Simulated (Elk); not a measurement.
# How the number of empty states moves the magnetism of KFeF3, part 2 of 2

One start of KFeF3 is run at each rung of the number of empty states.

Elk 11.2.3 (patched build); LDA (Perdew-Wang); all-electron APW+lo, Dirac cores, scalar-relativistic bands.

So far, largest spin moment in the muffin-tin sphere (μB): step 2 (rung 1 (2 empty states an atom), start ferro +) 3.51; step 3 (nempty 4) 3.55.

## (4) Rung 3 (8 empty states an atom), start ferro +

elk.in reads:

```
tasks
  0

xctype
  3

rgkmax
  7.0

nempty
  8

swidth
  0.003

reducebf
  0.6

epsengy
  1e-05

maxscl
  100

lmaxi
  2

stype
  0

spinpol
  .true.

sppath
  './'

avec
  7.78529368823 0.00000000000 0.00000000000
  0.00000000000 7.78529368823 0.00000000000
  0.00000000000 0.00000000000 7.78529368823

atoms
  3
  'K.in'
  1
  0.5000000000 0.5000000000 0.5000000000   0.000000 0.000000 0.000000
  'Fe.in'
  1
  0.0000000000 0.0000000000 0.0000000000   0.000000 0.000000 -0.600000
  'F.in'
  3
  0.5000000000 0.0000000000 0.0000000000   0.000000 0.000000 0.000000
  0.0000000000 0.5000000000 0.0000000000   0.000000 0.000000 0.000000
  0.0000000000 0.0000000000 0.5000000000   0.000000 0.000000 0.000000

ngridk
  6 6 6
```

Command:

```sh
$ OMP_NUM_THREADS=2 elk
```

Numbers of over 12 decimals in the logs are rounded to 6 here.

Output:

```text
Warning(init1): few empty states an atom for a second variation :    8.000000000
 they are its basis, with spin, DFT+U, afieldc (12 by default), in Hartree-Fock and RDMFT; 30 and more for pressures

--- INFO.OUT ---
┌─────────────────────────┐
│ Elk code version 11.2.3 │
└─────────────────────────┘

All units are atomic (Hartree, Bohr, etc.)

┌─────────────────────────────────────────────────┐
│ Ground-state run starting from atomic densities │
└─────────────────────────────────────────────────┘

Lattice vectors :
[...]
error                       :   0.3032723620E-03

Moments :
 interstitial                :   0.1399912738
 muffin-tins
  species : 1 (K)
   atom 1                    :  -0.1477831496E-02
  species : 2 (Fe)
   atom 1                    :    3.573262014
  species : 3 (F)
   atom 1                    :   0.9606824548E-01
   atom 2                    :   0.9606824548E-01
   atom 3                    :   0.9606824548E-01
 total in muffin-tins        :    3.859988919
 total moment                :    3.999980193

┌──────────────────────────────┐
│ Self-consistent loop stopped │
└──────────────────────────────┘

Wrote STATE.OUT

[key lines of the parts left out:]
total energy                :     -2169.4049154870
```

It took 58 s on 2 threads of Arm Neoverse V2, shared host; peak memory 0.13 GiB; 1.9 min of CPU time.

Read from the output:

| Quantity | Value |
| --- | --- |
| magnetization | 4.000 μB |
| final state | ferromagnetic |
| largest moment | 3.573 μB |

The largest moment moves by +0.03 μB from rung 2, at 1.3 times its CPU time.

## (5) Rung 4 (16 empty states an atom), start ferro +

elk.in, as its differences from that of step 4:

```diff
@@ -10,3 +10,3 @@
 nempty
-  8
+  16
```

Command:

```sh
$ OMP_NUM_THREADS=2 elk
```

Output:

```text
┌─────────────────────────┐
│ Elk code version 11.2.3 │
└─────────────────────────┘

All units are atomic (Hartree, Bohr, etc.)

┌─────────────────────────────────────────────────┐
│ Ground-state run starting from atomic densities │
└─────────────────────────────────────────────────┘

Lattice vectors :
   7.785293688       0.000000000       0.000000000
   0.000000000       7.785293688       0.000000000
   0.000000000       0.000000000       7.785293688

Species : 1 (K)
 muffin-tin radius :    2.400000000
[...]
error                       :   0.3059349377E-03

Moments :
 interstitial                :   0.1317636093
 muffin-tins
  species : 1 (K)
   atom 1                    :  -0.1338086967E-02
  species : 2 (Fe)
   atom 1                    :    3.581162064
  species : 3 (F)
   atom 1                    :   0.9613067228E-01
   atom 2                    :   0.9613067228E-01
   atom 3                    :   0.9613067228E-01
 total in muffin-tins        :    3.868215994
 total moment                :    3.999979603

┌──────────────────────────────┐
│ Self-consistent loop stopped │
└──────────────────────────────┘

Wrote STATE.OUT

[key lines of the parts left out:]
total energy                :     -2169.4054189558
```

Run time: 91 s. Hardware: 2 threads; peak memory 0.15 GiB; 3 min of CPU time.

This step gave:

```
magnetization  : 4.000 μB
final state    : ferromagnetic
largest moment : 3.581 μB
```

The largest moment moves by +0.01 μB from rung 3, at 1.6 times its CPU time.

## (6) Rung 5 (30 empty states an atom), start ferro +

elk.in, as its differences from that of step 5:

```diff
@@ -10,3 +10,3 @@
 nempty
-  16
+  30
```

Command:

```sh
$ OMP_NUM_THREADS=2 elk
```

Output:

```text
┌─────────────────────────┐
│ Elk code version 11.2.3 │
└─────────────────────────┘

All units are atomic (Hartree, Bohr, etc.)

┌─────────────────────────────────────────────────┐
│ Ground-state run starting from atomic densities │
└─────────────────────────────────────────────────┘

Lattice vectors :
   7.785293688       0.000000000       0.000000000
   0.000000000       7.785293688       0.000000000
   0.000000000       0.000000000       7.785293688

Species : 1 (K)
 muffin-tin radius :    2.400000000
[...]
error                       :   0.3075042824E-03

Moments :
 interstitial                :   0.1312406178
 muffin-tins
  species : 1 (K)
   atom 1                    :  -0.1478828631E-02
  species : 2 (Fe)
   atom 1                    :    3.581016507
  species : 3 (F)
   atom 1                    :   0.9640006395E-01
   atom 2                    :   0.9640006395E-01
   atom 3                    :   0.9640006395E-01
 total in muffin-tins        :    3.868737870
 total moment                :    3.999978488

┌──────────────────────────────┐
│ Self-consistent loop stopped │
└──────────────────────────────┘

Wrote STATE.OUT

[key lines of the parts left out:]
total energy                :     -2169.4055782493
```

Elapsed: 3.1 min, on 2 threads; peak memory 0.24 GiB.

This step gave:

```yaml
magnetization: 4.000 μB
final_state: ferromagnetic
largest_moment: 3.581 μB
```

The largest moment is that of rung 4, at 2.0 times its CPU time.

## (7) Another try

An input with a fault is tried, to see how the program answers.

elk.in reads:

```
tasks
  0

xctype
  3

rgkmax
  7.0

nempty
  3

swidth
  0.003

reducebf
  0.6

epsengy
  1e-05

maxscl
  60

lmaxi
  2

stype
  0

spinpol
  .true.

dft+u
  1 1
  9 2 0.15 0.03

sppath
  './'

avec
  7.78529368823 0.00000000000 0.00000000000
  0.00000000000 7.78529368823 0.00000000000
  0.00000000000 0.00000000000 7.78529368823

atoms
  3
  'K.in'
  1
  0.5000000000 0.5000000000 0.5000000000   0.000000 0.000000 0.000000
  'Fe.in'
  1
  0.0000000000 0.0000000000 0.0000000000   0.000000 0.000000 -0.600000
  'F.in'
  3
  0.5000000000 0.0000000000 0.0000000000   0.000000 0.000000 0.000000
  0.0000000000 0.5000000000 0.0000000000   0.000000 0.000000 0.000000
  0.0000000000 0.0000000000 0.5000000000   0.000000 0.000000 0.000000

ngridk
  6 6 6
```

Command:

```sh
$ OMP_NUM_THREADS=2 elk
```

Output:

```text
┌─────────────────────────────────┐
│ Elk code version 11.2.3 started │
└─────────────────────────────────┘

Error(readinput): invalid species number in dft+u block : 9
```

It took 0.01 s on 2 threads; peak memory 0.05 GiB.

The program refused the input before any cycle.

The program's message: “Error(readinput): invalid species number in dft+u block : 9”

The fault put into the input: a U on a species that isn't there.

The first number of the line is the species' place in the list of atoms.

## (8) The rungs together

Ladder, by row:

```tsv
rung	empty states an atom	state from the first start	moment, first (μB)	CPU time (s)
1	2	ferromagnetic	3.506	71.77
2	4	ferromagnetic	3.546	88.45
3	8	ferromagnetic	3.573	115.2
4	16	ferromagnetic	3.581	180
5	30	ferromagnetic	3.581	362
```

## (9) Outcome

```
range of the moment in the table, first start             : 3.51 to 3.58 μB
range of CPU time                                         : 72 s to 6 min
first rung from which all stay within 0.03 μB of the last : 3
```

**Reading.** From rung 3 on the result stays within 0.0078 μB of the last rung, inside the margin of 0.03 μB set for it, at 32 % of the last rung's cost. Only the parallel start was run, so no other order was compared. The smearing is not Fermi–Dirac, so its width is no temperature.

[Logs and program files are shortened in this print: banners, set-up blocks, solver, clock and traceback lines can be left out without a mark of their own.]

[Logs are printed without paths, hosts, clocks, repeated set-up lines and the standing remarks that a program may print on its own settings, such as how far it seeks lower states.]

[Hosts, paths, dates, database ids (printed as entryN), source tags and the programs' standing remarks are cut or masked in the printed files.]

[Where a cell is said to come from a database of computed structures, the database is the Materials Project.]
